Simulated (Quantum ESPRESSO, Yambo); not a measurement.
Planning a run of Yambo 5.3.0 on BaO2 (I4/mmm). The input:

```
optics
bss
bse
em1s
dipoles
rim_cut
RandQpts= 1000000
RandGvec= 1 RL
Chimod= "HARTREE"
BSKmod= "SEX"
BSEmod= "resonant"
BSSmod= "d"
BSENGexx= 30 Ry
BSENGBlk= 4 Ry
% BSEQptR
 1 | 1 |
%
% BSEBands
 10 | 14 |
%
% BEnRange
 0 | 8 | eV
%
% BDmRange
 0.1 | 0.1 | eV
%
BEnSteps= 161
% BLongDir
 1 | 0 | 0 |
%
% BndsRnXs
 1 | 39 |
%
NGsBlkXs= 4 Ry
% LongDrXs
 1 | 1 | 1 |
%
% KfnQP_E
 1.878 | 1.0 | 1.0 |
%
WRbsWF
```

```sh
OMP_NUM_THREADS=1 mpirun -n 4 yambo -F bse12.in -J bse12 -C bse12 > bse12.log
```

The stored states that it reads are on a 6×6×6 mesh. Symmetry: I4/mmm, No. 139, tetragonal system. Conventional cell: a = 3.802 Å, b = 3.802 Å, c = 6.779 Å, α = 90.00°, β = 90.00°, γ = 90.00°. Nearest to Ba lie 10 O at 2.66 to 2.79 Å. Nearest to O lie 1 O at 1.46 Å and 5 Ba at 2.66 to 2.79 Å. Farther neighbours and most contacts between anions are not listed.

Estimate wall time and host memory on 4 MPI ranks of Intel Xeon Platinum 8259CL at 2.50GHz (Skylake/Cascade Lake), shared host.

It took 3.3 min; on shared hardware allow 99 s to 6.6 min. Peak host memory was 1.6 GiB.

The kernel grows as the square of the matrix size, and full diagonalisation as its cube.

[Paths, hosts, dates, memory and timing lines, banners, echoed tables and standing remarks are left out of the program output.]

[Logs are printed without paths, hosts, clocks, repeated set-up lines and the standing remarks that a program may print on its own settings, such as how far it seeks lower states.]

[Runs of the session that timed out or met a known fault of the program may be left out.]

[Hosts, paths, dates, database ids (printed as entryN), source tags and the programs' standing remarks are cut or masked in the printed files.]

[This study's Quantum ESPRESSO runs used version 7.5.]
